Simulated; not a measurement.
## B2O3 (Cmc2_1): V_O (site 1), q = +1

How does the lattice of B2O3 (Cmc2_1) respond to V_O (site 1) at charge +1, and which states lie at the filling edge? The model is a cell of 40 host atoms with 1 O taken out.

Calculated with an electronic-structure code; plane-wave PAW DFT, PBEsol and PBE0 form with 0.329 exact exchange; relaxation and single points of a defect supercell at fixed charge in a uniform background.

## (1) Starting point

The cell holds 39 atoms: 16 B and 23 O. Cell: a = 6.203 Å, b = 8.851 Å, c = 9.090 Å, α = 40.4°, β = 67.7°, γ = 71.9°. It derives from B2O3 (space group Cmc2_1). Nearest the centre at fractional (0.622, 0.378, 0.622): B8 at 1.38 Å, B10 at 1.38 Å, O30 at 2.37 Å, O35 at 2.37 Å, O34 at 2.41 Å, O28 at 2.41 Å, O25 at 2.44 Å, O37 at 2.44 Å. The cell carries charge +1.

The host's dielectric constants go in as inputs: (3.12, 2.97, 3.02) for the electrons alone, (6.32, 6.24, 6.26) with the ions, from a response run on this crystal (DFPT, PBEsol) at that run's own cell.

The cell's shortest repeat is 6.2 Å.

The run is spin-polarised, with the moment locked to 1 μB.

## (2) The atoms on their starting sites, PBEsol

The cell holds 1 electron fewer than the neutral one, with a uniform background that keeps it neutral on the whole. The electron count is odd, so at least one spin is unpaired; this run locks the moment at 1 μB.

File qp1_M1.ideal/input.yaml:

```yaml
crystal:
  lattice:
    - [0.0, -4.62425029, -4.13440522]
    - [7.82613652, 0.0, -4.13440522]
    - [7.82613652, -4.62425029, 0.0]
  atoms:
    - { symbol: B, position: [0.05418, 0.378129, 0.287008] }
    - { symbol: B, position: [0.05418, 0.378129, 0.787008] }
    - { symbol: B, position: [0.55418, 0.878129, 0.287008] }
    - { symbol: B, position: [0.55418, 0.878129, 0.787008] }
    - { symbol: B, position: [0.128129, 0.80418, 0.030683] }
    - { symbol: B, position: [0.128129, 0.80418, 0.530683] }
    - { symbol: B, position: [0.628129, 0.30418, 0.030683] }
    - { symbol: B, position: [0.628129, 0.30418, 0.530683] }
    - { symbol: B, position: [0.462992, 0.469317, 0.19582] }
    - { symbol: B, position: [0.462992, 0.469317, 0.69582] }
    - { symbol: B, position: [0.962992, 0.969317, 0.19582] }
    - { symbol: B, position: [0.962992, 0.969317, 0.69582] }
    - { symbol: B, position: [0.219317, 0.212992, 0.121871] }
    - { symbol: B, position: [0.219317, 0.212992, 0.621871] }
    - { symbol: B, position: [0.719317, 0.712992, 0.121871] }
    - { symbol: B, position: [0.719317, 0.712992, 0.621871] }
    - { symbol: O, position: [0.127588, 0.372402, 0.127598] }
    - { symbol: O, position: [0.127588, 0.372402, 0.627598] }
    - { symbol: O, position: [0.627588, 0.872402, 0.127598] }
    - { symbol: O, position: [0.627588, 0.872402, 0.627598] }
    - { symbol: O, position: [0.122402, 0.877588, 0.122412] }
    - { symbol: O, position: [0.122402, 0.877588, 0.622412] }
    - { symbol: O, position: [0.622402, 0.377588, 0.122412] }
    - { symbol: O, position: [0.622402, 0.377588, 0.622412] }
    - { symbol: O, position: [0.460547, 0.120849, 0.169746] }
    - { symbol: O, position: [0.460547, 0.120849, 0.669746] }
    - { symbol: O, position: [0.960547, 0.620849, 0.169746] }
    - { symbol: O, position: [0.960547, 0.620849, 0.669746] }
    - { symbol: O, position: [0.370849, 0.710547, 0.498859] }
    - { symbol: O, position: [0.370849, 0.710547, 0.998859] }
    - { symbol: O, position: [0.870849, 0.210547, 0.498859] }
    - { symbol: O, position: [0.870849, 0.210547, 0.998859] }
    - { symbol: O, position: [0.080254, 0.001141, 0.289453] }
    - { symbol: O, position: [0.080254, 0.001141, 0.789453] }
    - { symbol: O, position: [0.580254, 0.501141, 0.289453] }
    - { symbol: O, position: [0.580254, 0.501141, 0.789453] }
    - { symbol: O, position: [0.251141, 0.330254, 0.379151] }
    - { symbol: O, position: [0.251141, 0.330254, 0.879151] }
    - { symbol: O, position: [0.751141, 0.830254, 0.379151] }
    - { symbol: O, position: [0.751141, 0.830254, 0.879151] }
  supercell: [1, 1, 1]
  defects: [{ vacancy: 23 }]
total_charge: 1
basis:
  ecutwfc: 420
  xc_grid: 2
hamiltonian:
  xc: pbesol
kpoints:
  mp_grid: { grid: [1, 1, 1] }
magnetization:
  spin_polarized: true
  initial_magnetization: 1
  spin_locking: { lock_magnetization: hard }
scf:
  occupations: { method: fermi_dirac, width: 0.01 }
  max_iter: 100
output:
  forces: true
  charged_corrections:
    epsilon: [3.12, 2.97, 3.02]
    static_epsilon: [6.32, 6.24, 6.26]
    defect_position: [0.622402, 0.377588, 0.622412]
  eigenvalues: true
checkpoint:
  write: "../qp1_M1.ideal.run"
  compress: false
  write_wavefunctions: false
  write_every: 100000
```

Command:

```sh
dft run input.yaml --threads 4 --pin off --max-ram 9420MiB --backend cpu --events-out ev --progress --plain --runs-dir out
```

Numbers of over 12 decimals in the logs are rounded to 6 here.

Output:

```text
[... repeated set-up lines and file paths are left out, and long positions are rounded to six places ...]
Warning: the atoms were moved onto the symmetric positions of the space group found under crystal.symmetry.tolerance 1.0e-5 (fractional; [...]
Engine: dft, aarch64-unknown-linux-gnu
Pseudopotentials: kind: paw
Pseudopotential: B, paw, valence charge 3, recommended cutoff 420 eV (normal), B.paw
Pseudopotential: O, paw, valence charge 6, recommended cutoff 420 eV (normal), O.paw
Functional definition: PBEsol
  exchange = pbesol_x
  correlation = pbesol_c
Crystal: 39 atoms, lattice volume = 299.248 Å³
Basis set: ecut = 420 eV, 5865 PW (Γ), exchange–correlation on 90×120×128 points (8 copies of the dense FFT grid, shifted against one another)
Bands: 132, of which v1, the nominal top of the filled ones, is band 93 counted from 1 (92 counted from 0)
Symmetry: 2 space group operations
Space group: Cm (ITA 8), of the structure as read, at distance tolerance 6.7e-5 Å
Magnetic group: BNS 8.32 (UNI 39), of the structure as read, at distance tolerance 6.7e-5 Å
k-points: 1
Non-local potential: B, projectors of the file, l = 0: 2, l = 1: 2, l = 2: 1
Non-local potential: O, projectors of the file, l = 0: 2, l = 1: 2, l = 2: 1
PAW form: soft (Blöchl's): semilocal exchange-correlation on the pseudo side does not see the compensation charge
PAW frozen core: B, regenerated for the run's functional, and the local potential with it (the file was generated under x = pbe(κ = 0.804, μ = 0.219515), c = pbe(β = 0.066725))
PAW frozen core: O, regenerated for the run's functional, and the local potential with it (the file was generated under x = pbe(κ = 0.804, μ = 0.219515), c = pbe(β = 0.066725))
PAW one-centre angular grid: B, 110 points (default); XC on 64 Gauss nodes
PAW one-centre angular grid: O, 110 points (default); XC on 64 Gauss nodes
Initial density: superposition of atomic densities (chi_scale 0.1, normalization cell, long waves kept (reshape's long-wave potential 0.21 eV rms))
Starting moments: Σ|m| = 1 μB on 39 of 39 sites
Initial wavefunctions: pseudopotential atomic-orbital guess
Functional: x = pbesol(κ = 0.804, μ = 0.123457), c = pbesol(β = 0.046)
SCF iter   1: F=—  HF=-15394.150762 eV  |F-HF|=—  |Δ(HF+E_count)|=         —  Δρ=6.81e-2 (↑6.53e-2 ↓6.81e-2)  dr2=4.12e1  dr2_m=1.70e-1  M=1.000 μB ∫|m|=1.010 μB  β_m=0.30  ethr=3.10e-3  ⟨swp⟩=6.0  Hψ=1132  notcnv=0  defer=1
preconditioner: auto → Resta (q_TF=auto, 2.518 Å⁻¹)  ε∞=3.2  [insulator: Δε(μ)=3.327 eV  Ē_g=19.702 eV  σ=0.010 eV  W_gap=1.00  n_scr=86 (ndim 8)  ℏωp=29.2 eV  f_vac=0.013  D(μ)=0.00/eV (n_scr^D=0)  ε∞_Penn≈3.2]
spin=Collinear: Resta preconditioning applied to the charge; magnetization (m = ρ↑ − ρ↓) channel mixes plain (no charge-response kernel on spin).
SCF iter   2: F=—  HF=-15384.737073 eV  |F-HF|=—  |Δ(HF+E_count)|=    9.41e0  Δρ=3.67e-2 (↑3.51e-2 ↓3.67e-2)  dr2=1.14e1  dr2_m=8.22e-2  M=1.000 μB ∫|m|=1.009 μB  β_m=0.45  ethr=3.10e-3  ⟨swp⟩=2.5  Hψ=467  notcnv=0  defer=71
SCF iter   3: F=—  HF=-15381.923712 eV  |F-HF|=—  |Δ(HF+E_count)|=    2.81e0  Δρ=1.36e-2 (↑1.35e-2 ↓1.36e-2)  dr2=1.11e0  dr2_m=1.07e-2  M=1.000 μB ∫|m|=1.030 μB  β_m=0.68  ethr=3.10e-3  ⟨swp⟩=3.0  Hψ=424  notcnv=0  defer=70
SCF iter   4: F=—  HF=-15381.794571 eV  |F-HF|=—  |Δ(HF+E_count)|=   1.29e-1  Δρ=1.47e-3 (↑1.47e-3 ↓1.40e-3)  dr2=2.13e-2  dr2_m=1.51e-4  M=1.000 μB ∫|m|=1.039 μB  β_m=0.76  ethr=6.03e-4  ⟨swp⟩=3.0  Hψ=495  notcnv=0  defer=71
SCF iter   5: F=—  HF=-15381.804921 eV  |F-HF|=—  |Δ(HF+E_count)|=   1.04e-2  Δρ=6.92e-4 (↑6.47e-4 ↓6.92e-4)  dr2=3.76e-3  dr2_m=1.88e-5  M=1.000 μB ∫|m|=1.038 μB  β_m=0.81  ethr=1.15e-5  ⟨swp⟩=3.0  Hψ=360  notcnv=0  defer=71
SCF iter   6: F=—  HF=-15381.807389 eV  |F-HF|=—  |Δ(HF+E_count)|=   2.47e-3  Δρ=3.22e-4 (↑3.22e-4 ↓3.21e-4)  dr2=9.33e-4  dr2_m=2.28e-6  M=1.000 μB ∫|m|=1.038 μB  β_m=0.72  ethr=2.03e-6  ⟨swp⟩=2.0  Hψ=386  notcnv=0  defer=71
SCF iter   7: F=—  HF=-15381.807451 eV  |F-HF|=—  |Δ(HF+E_count)|=   6.19e-5  Δρ=6.40e-5 (↑6.05e-5 ↓6.40e-5)  dr2=5.45e-5  dr2_m=3.26e-7  M=1.000 μB ∫|m|=1.037 μB  β_m=0.86  ethr=5.04e-7  ⟨swp⟩=2.0  Hψ=384  notcnv=0  defer=71
SCF iter   8: F=—  HF=-15381.807599 eV  |F-HF|=—  |Δ(HF+E_count)|=   1.48e-4  Δρ=2.85e-5 (↑2.85e-5 ↓2.82e-5)  dr2=8.28e-6  dr2_m=1.54e-8  M=1.000 μB ∫|m|=1.037 μB  β_m=0.85  ethr=2.94e-8  ⟨swp⟩=2.0  Hψ=425  notcnv=0  defer=71
SCF iter   9: F=—  HF=-15381.807603 eV  |F-HF|=—  |Δ(HF+E_count)|=   4.17e-6  Δρ=1.54e-5 (↑1.51e-5 ↓1.54e-5)  dr2=2.09e-6  dr2_m=4.23e-9  M=1.000 μB ∫|m|=1.037 μB  β_m=0.76  ethr=4.47e-9  ⟨swp⟩=2.0  Hψ=378  notcnv=0  defer=71
SCF iter  10: F=—  HF=-15381.807604 eV  |F-HF|=—  |Δ(HF+E_count)|=   2.10e-7  Δρ=2.47e-6 (↑2.44e-6 ↓2.47e-6)  dr2=7.13e-8  dr2_m=5.15e-10  M=1.000 μB ∫|m|=1.037 μB  β_m=0.88  ethr=5.41e-11  ⟨swp⟩=16.0  Hψ=1872  notcnv=0
SCF iter  11: F=-15381.807604 eV  HF=-15381.807604 eV  |F-HF|=3.26e-9  |Δ(HF+E_count)|=   1.42e-7  Δρ=1.29e-6 (↑1.29e-6 ↓1.28e-6)  dr2=1.55e-8  dr2_m=2.48e-11  M=1.000 μB ∫|m|=1.037 μB  ethr=3.85e-11  ⟨swp⟩=5.0  Hψ=824  notcnv=0
SCF 1 converged in 11 iterations: F = -15381.807604 eV  dr2 = 1.55e-8
  greatest PAW one-centre occupation: 0.860 electrons in one spin orbital (limit 2), on the O atom at site 17 (counted from 0), in its partial waves of l = 0
SCF converged after 11 iterations
Stability checked in part: among states of this total moment the steps that led to this state did not find it unstable. No probe was made; neither looks for a lower state of another moment (fixed_total_moment; see scf.lower_state_search)
Magnetization: 1.0000 μB (93.0000 up, 92.0000 down)
Absolute magnetization: 1.0392 μB (∫|ρ↑−ρ↓|, with the PAW one-centre terms)
Spin contamination: 0.0030 ħ² per cell (⟨S²⟩ above its minimum at these occupations)
Per-site moments (μB) at R_I (Å): [(0.000374202, 0.569596), (-0.00021527, 0.569596), (-0.000316338, 0.569596), [... 36 left out ...]
Free energy (F): -15381.807604 eV
Harris-Foulkes:  -15381.807604 eV  (|F-HF|=3.26e-9)
Internal energy: -15381.807604 eV  (E = F + TS)
E sigma→0 (E₀):  -15381.807604 eV
Fermi energy:    6.489971 (↑ 8.118275, ↓ 6.309932) eV
--- Per-component energies (eV) ---
  E_band       = -479.634423
  E_kinetic    = 4837.167218
  E_local      = -9789.691877  (includes V_loc(G=0)·N_el)
  E_nonlocal   = 1292.954352
  E_hartree    = 3403.162257
  E_xc         = -2168.335621
  E_vxc        = -2736.235838  (∫ρ·V_xc dr)
  E_paw        = -4733.278070  (= ΣΔE_a)
  E_vpaw       = -890.205767  (= ΣTr[D̂ρ^β])
  E_aug_tail   = 0.059093  (compensation charges beyond the density's cutoff)
  E_ewald      = -8224.891952
  E_core_change = 1.046997  (= ΣΔE_core)
  E_smearing   = -0.000000  (= −TS)
  E_closure    = -0.000000  (closes the sum)
  E_deformation_potential = 14.876539  (in the stress; not in F)
  Σ components = -15381.807604   (vs F -15381.807604, Δ=0.00e0)
--- Forces (eV/Å), atoms counted from 1 ---
  atom   1  B     -0.29356559     0.14917761    -0.88388956
  atom   2  B      0.03825092     0.53746274     0.29152563
  atom   3  B      0.16394378     0.13389144    -0.64645179
  [... 4 atoms left out ...]
  atom   8  B     -3.29711614     1.20757606     0.78985343
  [... 1 atom left out ...]
  atom  10  B      3.29711614     1.20757606     0.78985343
  [... 4 atoms left out ...]
  atom  15  B     -0.16394378     0.13389144    -0.64645179
  [... 9 atoms left out ...]
  atom  25  O      1.14681000    -0.35361123    -1.65506150
  [... 2 atoms left out ...]
  atom  28  O     -1.36344905    -1.64074979     0.19705272
  [... 1 atom left out ...]
  atom  30  O      2.01358262     0.81718211     0.56007219
  [... 3 atoms left out ...]
  atom  34  O      1.36344905    -1.64074979     0.19705272
  atom  35  O     -2.01358262     0.81718211     0.56007219
  [... 1 atom left out ...]
  atom  37  O     -1.14681000    -0.35361123    -1.65506150
  [... 2 atoms left out ...]
  max |Σ_I F_I| component: 1.05e-5 eV/Å
--- Charged-cell corrections in eV (Makov–Payne, q = +1.000 e, ε = [3.120, 2.970, 3.020] of the electrons, [6.320, 6.240, 6.260] with the ions) ---
  F (periodic)     = -15381.807604  (uncorrected; the corrections below are reported, never added to it)
  E_corr1          = +0.992966  (monopole, q²α_M/2ε̄L, of the cell on which ε is isotropic)
  F Makov-Payne    = n/a  (the rows are of the electrons' constant alone; dft place-levels tells what screens the charge)
  no potential alignment in this run, which stands beside a crystal: run the host's input off dft write-host-input, and read the two finished runs by dft place-levels (neither reads a slab, a wire or a sheet, whose cell leaves a vacuum)
--- Band table (eV) ---
  k-point 0 ↑: bands = ["-16.4744", "-16.1452", "-14.6689", "-14.6306", [... 124 left out ...] "18.9461", "19.0158", "19.2156", "19.2439"]
  k-point 0 ↓: bands = ["-16.4476", "-16.1154", "-14.6331", "-14.5932", [... 124 left out ...] "18.9747", "19.0776", "19.2475", "19.2895"]
```

Elapsed: 3.6 s, on 4 threads of Arm Neoverse V1, shared host; peak memory 0.6 GiB.

The largest moments in the atoms' spheres: B10 0.08, B8 0.08, O25 0.04, O37 0.04, O28 0.03, O34 0.03 μB.

(Part 1 of 4 ends here.)

[Logs are printed without paths, hosts, clocks, repeated set-up lines and the standing remarks that a program may print on its own settings, such as how far it seeks lower states.]

[Hosts, paths, dates, database ids (printed as entryN), source tags and the programs' standing remarks are cut or masked in the printed files.]

[A defect's name tells the site on which it was built; relaxed atoms can leave that site.]

[For some hosts the program warned that the k-mesh of the response run may be too coarse for force constants and the static dielectric constant; such warnings are not shown here.]
